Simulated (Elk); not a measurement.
# Magnetic state of BaMn2P2 from several starts

Does BaMn2P2 prefer parallel or opposed moments, or none?

Method: PBE; all-electron APW+lo, Dirac cores, scalar-relativistic bands, in Elk 11.2.3 (patched build).

**What experiment says.**

“Nature of the Magnetic Order in BaMn2As2” (2009, arxiv:0907.4094) quotes from earlier work for BaMn2P2, tetragonal ThCr2Si2-type (quoted from earlier work): moment (ordered moment per Mn) 4.2 ± 0.1 μB [literature value cited for comparison; measurement temperature and sample form not stated …].

**1. Set-up**

The structure is tetragonal, space group I4/mmm (No. 139). Conventional cell: a = 4.037 Å, b = 4.037 Å, c = 13.061 Å, α = 90.00°, β = 90.00°, γ = 90.00°. Nearest to Ba lie 8 P at 3.41 Å. Nearest to Mn lie 4 P at 2.46 Å. Nearest to P lie 4 Mn at 2.46 Å and 4 Ba at 3.41 Å. Farther neighbours are not listed.

**2. Run 1 (ferro ++)**

The parallel start comes first: it fits the smallest cell, keeps the most symmetry and shows whether parallel moments form.

Moments are seeded by fields in the spheres (the last three columns under atoms), set against the wanted direction and reduced each loop.

Contents of elk.in:

```
tasks
  0

xctype
  20

rgkmax
  7.0

nempty
  8

swidth
  0.001837

reducebf
  0.5

epsengy
  1e-05

maxscl
  100

lmaxi
  3

spinpol
  .true.

sppath
  './'

avec
  -3.81441218256 3.81441218256 12.34085645687
  3.81441218256 -3.81441218256 12.34085645687
  3.81441218256 3.81441218256 -12.34085645687

atoms
  3
  'Ba.in'
  1
  0.0000000000 0.0000000000 0.0000000000   0.000000 0.000000 0.000000
  'Mn.in'
  2
  0.7500000000 0.2500000000 0.5000000000   0.000000 0.000000 -0.175000
  0.2500000000 0.7500000000 0.5000000000   0.000000 0.000000 -0.175000
  'P.in'
  2
  0.3570000000 0.3570000000 0.0000000000   0.000000 0.000000 0.000000
  0.6430000000 0.6430000000 0.0000000000   0.000000 0.000000 0.000000

ngridk
  16 16 16
```

On the command line:

```bash
$ OMP_NUM_THREADS=16 elk
```

Numbers of over 12 decimals in the logs are rounded to 6 here.

Log:

```text
Warning(init1): few empty states an atom for a second variation :    8.000000000
 they are its basis, with spin, DFT+U, afieldc (12 by default), in Hartree-Fock and RDMFT; 30 and more for pressures
Warning(gndstate): core states of species 3 leak from the muffin-tin :   0.3173852659E-03

--- INFO.OUT ---
┌─────────────────────────┐
│ Elk code version 11.2.3 │
└─────────────────────────┘

All units are atomic (Hartree, Bohr, etc.)

┌─────────────────────────────────────────────────┐
│ Ground-state run starting from atomic densities │
└─────────────────────────────────────────────────┘

Lattice vectors :
  -3.814412183       3.814412183       12.34085646
   3.814412183      -3.814412183       12.34085646
   3.814412183       3.814412183      -12.34085646

Reciprocal lattice vectors :
 -0.2005214723E-16  0.8236112154      0.2545684462
  0.8236112154     -0.2005214723E-16  0.2545684462
  0.8236112154      0.8236112154      0.1303516967E-17

Unit cell volume      :    718.2250260
Brillouin zone volume :   0.3453655950

Muffin-tin inner radius fraction :   0.1000000000E-01

Nuclei treated as point charges

Species : 1 (Ba)
 parameters loaded from : Ba.in
 name : barium
 nuclear charge    :   -56.00000000
 electronic charge :    56.00000000
 atomic mass :    250331.8071
 muffin-tin radius :    2.800000000
 number of radial points in muffin-tin :   1393
 inner part over the whole radius :   0.9950032293E-02
 number on inner part of muffin-tin    :    996
 approximate nuclear radius :   0.9171481901E-04
 number of mesh points to nuclear radius :    504
 atomic positions (lattice), magnetic fields (Cartesian) :
  1 :   0.00000000  0.00000000  0.00000000    0.00000000  0.00000000  0.00000000

Species : 2 (Mn)
 parameters loaded from : Mn.in
 name : manganese
 nuclear charge    :   -25.00000000
 electronic charge :    25.00000000
 atomic mass :    100145.9370
 muffin-tin radius :    2.394485835
 number of radial points in muffin-tin :    993
 inner part over the whole radius :   0.9960488232E-02
 number on inner part of muffin-tin    :    700
 approximate nuclear radius :   0.7074591925E-04
 number of mesh points to nuclear radius :    330
 atomic positions (lattice), magnetic fields (Cartesian) :
  1 :  -0.25000000  0.25000000  0.50000000    0.00000000  0.00000000 -0.17500000
  2 :   0.25000000 -0.25000000  0.50000000    0.00000000  0.00000000 -0.17500000

Species : 3 (P)
 parameters loaded from : P.in
 name : phosphorus
 nuclear charge    :   -15.00000000
 electronic charge :    15.00000000
 atomic mass :    56461.71230
 muffin-tin radius :    2.194945349
 number of radial points in muffin-tin :    793
 inner part over the whole radius :   0.9994275436E-02
 number on inner part of muffin-tin    :    554
 approximate nuclear radius :   0.6081821256E-04
 number of mesh points to nuclear radius :    248
 atomic positions (lattice), magnetic fields (Cartesian) :
  1 :   0.35700000  0.35700000  0.00000000    0.00000000  0.00000000  0.00000000
  2 :  -0.35700000 -0.35700000  0.00000000    0.00000000  0.00000000  0.00000000

Total number of atoms per unit cell :    5
Total muffin-tin volume :    295.5585986
 ratio of muffin-tin to unit cell volume :   0.4115125315

Spin treatment :
 spin-polarised
 global magnetic field (Cartesian) :    0.000000000       0.000000000       0.000000000
 collinear magnetisation in z-direction

Number of Bravais lattice symmetries :   16
Number of crystal symmetries         :   16
Crystal has inversion symmetry
Real symmetric eigensolver will be used

k-point grid :     16    16    16
k-point offset :    0.000000000       0.000000000       0.000000000
k-point set is reduced with full crystal symmetry group
Total number of k-points :      349

Muffin-tin radius times maximum |G+k| :    7.000000000
 using average radius
Maximum |G+k| for APW functions       :    2.921813351
Maximum (1/2)|G+k|²                   :    4.268496629
Maximum |G| for potential and density :    12.00000000
Constant for pseudocharge density :    8
 order of it for each species :   15  15  15
 order of it for pair densities of each species (exact exchange by exxq0 0: 15) :   13  10   7
Radial integration step length :    1

G-vector grid sizes :     54    54    54
Number of G-vectors :    20955

Maximum angular momentum used for
 APW functions            :    8
 outer part of muffin-tin :    6
 inner part of muffin-tin :    3

Total nuclear charge    :   -136.0000000
Total core charge       :    76.00000000
Total valence charge    :    60.00000000
Total excess charge     :    0.000000000
Total electronic charge :    136.0000000

Effective Wigner radius, rₛ :    1.080299907

Number of empty states         :     40
Total number of valence states :    142
Total number of core states    :     76

Third-order local-orbitals added for an l without core states : T
Total number of local-orbitals :     74

Exchange-correlation functional :     20     0     0
 Perdew-Burke-Ernzerhof, Phys. Rev. Lett. 77, 3865 (1996)
 gradient requirement :    1
 generalised gradient approximation (GGA)

Smearing type :    3
 Fermi-Dirac
Smearing width :   0.1837000000E-02
Effective electronic temperature (K) :    580.0787206

Mixing type :    3
 Broyden mixing, J. Phys. A: Math. Gen. 17, L317 (1984)

Kohn-Sham potential initialised from atomic data

┌──────────────────────────────┐
│ Self-consistent loop started │
└──────────────────────────────┘

┌─────────────────┐
│ Loop number : 1 │
└─────────────────┘

Energies :
 Fermi                       :     0.127847
 sum of occupied eigenvalues :     -6748.9824505617
 electron kinetic            :      11720.349746925
 core electron kinetic       :      11201.218643313
 Coulomb                     :     -22512.941360980
 Coulomb potential           :     -17999.507502169
 nuclear-nuclear             :     -1174.3519045120
 electron-nuclear            :     -24701.785879757
 Hartree                     :      3363.1964232890
 Madelung                    :     -13513.187609895
 xc potential                :     -469.59212156925
 xc effective B-field        :    -0.236778
 external B-field            :      0.000000
 exchange                    :     -343.02923370516
 correlation                 :     -6.511915
 electron entropic           :    -0.17147830386662E-02
 total energy                :     -11142.134477110
 (external B-field energy excluded from total)

Density of states at Fermi energy :    155.3500221
 (states/Hartree/unit cell)

Estimated indirect band gap :   0.5115402774E-04
 from k-point 342 to k-point 46
Estimated direct band gap   :   0.4297679237E-03
 at k-point 46

Charges :
 core                        :    76.00000000
[...]
atom 2                    :    2.511318360
  species : 3 (P)
   atom 1                    :  -0.7267896133E-01
   atom 2                    :  -0.7267896133E-01
 total in muffin-tins        :    4.872281955
 total moment                :    4.975851411

┌─────────────────┐
│ Loop number : 2 │
└─────────────────┘

Energies :
 Fermi                       :     0.129851
 sum of occupied eigenvalues :     -6748.8406959224
 electron kinetic            :      11721.448477332
 core electron kinetic       :      11201.113855653
 Coulomb                     :     -22512.779138683
 Coulomb potential           :     -17999.767563799
 nuclear-nuclear             :     -1174.3519045120
 electron-nuclear            :     -24701.194927553
 Hartree                     :      3362.7676933828
 Madelung                    :     -13512.895356783
 xc potential                :     -470.30649839492
 xc effective B-field        :    -0.237056
 external B-field            :      0.000000
 exchange                    :     -343.00488798125
 correlation                 :     -6.511707
 electron entropic           :    -0.17233483024816E-02
 total energy                :     -11140.848979373
 (external B-field energy excluded from total)

Density of states at Fermi energy :    156.0604235
 (states/Hartree/unit cell)

Estimated indirect band gap :   0.7856676572E-04
 from k-point 6 to k-point 173
Estimated direct band gap   :   0.8166785722E-03
 at k-point 46

Charges :
 core                        :    76.00000000
 valence                     :    60.00000000
 interstitial                :    7.853179391
 muffin-tins (core leakage)
  species : 1 (Ba)
   atom 1                    :    53.52391066     (  0.5119249991E-05)
  species : 2 (Mn)
   atom 1                    :    23.98356097     ( -0.2245444328E-06)
   atom 2                    :    23.98356097     ( -0.2245444328E-06)
  species : 3 (P)
   atom 1                    :    13.32789400     (  0.3233488930E-03)
   atom 2                    :    13.32789400     (  0.3233488930E-03)
 total in muffin-tins        :    128.1468206
 total calculated charge     :    135.9991353
 total charge                :    136.0000000
 error                       :   0.8646597356E-03

Moments :
 interstitial                :   0.1067447277
 muffin-tins
  species : 1 (Ba)
   atom 1                    :  -0.4821327195E-02
  species : 2 (Mn)
   atom 1                    :    2.512089426
   atom 2                    :    2.512089426
  species : 3 (P)
   atom 1                    :  -0.7233177738E-01
   atom 2                    :  -0.7233177738E-01
 total in muffin-tins        :    4.874693971
 total moment                :    4.981438699

RMS change in Kohn-Sham potential (target) :    3.631621768     (  0.1000000000E-05)
Absolute change in total energy (target)   :    1.285497736     (  0.1000000000E-04)

[... loops 3 to 22 left out ...]

┌──────────────────┐
│ Loop number : 23 │
└──────────────────┘

Energies :
 Fermi                       :     0.257034
 sum of occupied eigenvalues :     -6735.1115766167
 electron kinetic            :      11720.345928685
 core electron kinetic       :      11200.721319818
 Coulomb                     :     -22512.005030930
 Coulomb potential           :     -18000.802637259
 nuclear-nuclear             :     -1174.3519045120
 electron-nuclear            :     -24698.404746297
 Hartree                     :      3360.7516198792
 Madelung                    :     -13511.603712300
 xc potential                :     -454.45620936967
 xc effective B-field        :    -0.198658
 external B-field            :      0.000000
 exchange                    :     -342.81019234776
 correlation                 :     -6.514836
 electron entropic           :    -0.13026321835327E-02
 total energy                :     -11140.985433632
 (external B-field energy excluded from total)

Density of states at Fermi energy :    114.6257012
 (states/Hartree/unit cell)

Estimated indirect band gap :   0.1414651983E-04
 from k-point 144 to k-point 213
Estimated direct band gap   :   0.5524695878E-03
 at k-point 280

Charges :
 core                        :    76.00000000
 valence                     :    60.00000000
 interstitial                :    8.089807294
 muffin-tins (core leakage)
  species : 1 (Ba)
   atom 1                    :    53.69233917     (  0.5044844244E-05)
  species : 2 (Mn)
   atom 1                    :    23.80041605     ( -0.2245451078E-06)
   atom 2                    :    23.80041605     ( -0.2245451078E-06)
  species : 3 (P)
   atom 1                    :    13.30851072     (  0.3173852434E-03)
   atom 2                    :    13.30851072     (  0.3173852434E-03)
 total in muffin-tins        :    127.9101927
 total calculated charge     :    135.9991751
 total charge                :    136.0000000
 error                       :   0.8249188511E-03

Moments :
 interstitial                :   0.9486948703E-01
 muffin-tins
  species : 1 (Ba)
   atom 1                    :  -0.9919854287E-02
  species : 2 (Mn)
   atom 1                    :    2.219800564
   atom 2                    :    2.219800564
  species : 3 (P)
   atom 1                    :  -0.1102163745
   atom 2                    :  -0.1102163745
 total in muffin-tins        :    4.209248524
 total moment                :    4.304118011

RMS change in Kohn-Sham potential (target) :   0.1139204997E-06 (  0.1000000000E-05)
Absolute change in total energy (target)   :   0.9318318916E-06 (  0.1000000000E-04)

Convergence targets achieved

┌──────────────────┐
│ Loop number : 24 │
└──────────────────┘

Energies :
 Fermi                       :     0.257034
 sum of occupied eigenvalues :     -6735.1115699140
 electron kinetic            :      11720.345931720
 core electron kinetic       :      11200.721321898
 Coulomb                     :     -22512.005029462
 Coulomb potential           :     -18000.802641478
 nuclear-nuclear             :     -1174.3519045120
 electron-nuclear            :     -24698.404738722
 Hartree                     :      3360.7516137717
 Madelung                    :     -13511.603708723
 xc potential                :     -454.45619852633
 xc effective B-field        :    -0.198661
 external B-field            :      0.000000
 exchange                    :     -342.81019343127
 correlation                 :     -6.514836
 electron entropic           :    -0.13026460893273E-02
 total energy                :     -11140.985430073
 (external B-field energy excluded from total)

Density of states at Fermi energy :    114.6266603
 (states/Hartree/unit cell)

Estimated indirect band gap :   0.1373346021E-04
 from k-point 144 to k-point 213
Estimated direct band gap   :   0.5530842301E-03
 at k-point 280

Charges :
 core                        :    76.00000000
 valence                     :    60.00000000
 interstitial                :    8.089807787
 muffin-tins (core leakage)
  species : 1 (Ba)
   atom 1                    :    53.69233939     (  0.5044843739E-05)
  species : 2 (Mn)
   atom 1                    :    23.80041536     ( -0.2245447650E-06)
   atom 2                    :    23.80041536     ( -0.2245447650E-06)
  species : 3 (P)
   atom 1                    :    13.30851105     (  0.3173852659E-03)
   atom 2                    :    13.30851105     (  0.3173852659E-03)
 total in muffin-tins        :    127.9101922
 total calculated charge     :    135.9991751
 total charge                :    136.0000000
 error                       :   0.8249186490E-03

Moments :
 interstitial                :   0.9486964911E-01
 muffin-tins
  species : 1 (Ba)
   atom 1                    :  -0.9919838252E-02
  species : 2 (Mn)
   atom 1                    :    2.219815704
   atom 2                    :    2.219815704
  species : 3 (P)
   atom 1                    :  -0.1102169529
   atom 2                    :  -0.1102169529
 total in muffin-tins        :    4.209277663
 total moment                :    4.304147312

┌──────────────────────────────┐
│ Self-consistent loop stopped │
└──────────────────────────────┘

Warning : core states of species 3 leak from the muffin-tin :   0.3173852659E-03

Wrote STATE.OUT
```

Wall time 13 min (16 threads of Arm Neoverse V1, shared host); peak memory 2 GiB; 3.1 h of CPU time.

Spin moment in the muffin-tin sphere by atom:

```tsv
atom	spin moment in the muffin-tin sphere (μB)
Ba1	-0.01
Mn2	2.22
Mn3	2.22
P4	-0.11
P5	-0.11
```

Read from the output:

```yaml
density_of_states_at_the_fermi_level: 4.212 states/eV/cell
moment_between_the_spheres: 0.09487 μB
magnetization: 4.304 μB
final_state: ferromagnetic
```

After 24 cycles the largest moment stands at 2.22 μB.

(Part 1 of 2 ends here.)

[Logs and program files are shortened in this print: banners, set-up blocks, solver, clock and traceback lines can be left out without a mark of their own.]

[Logs are printed without paths, hosts, clocks, repeated set-up lines and the standing remarks that a program may print on its own settings, such as how far it seeks lower states.]

[Hosts, paths, dates, database ids (printed as entryN), source tags and the programs' standing remarks are cut or masked in the printed files.]

[Where a cell is said to come from a database of computed structures, the database is the Materials Project.]
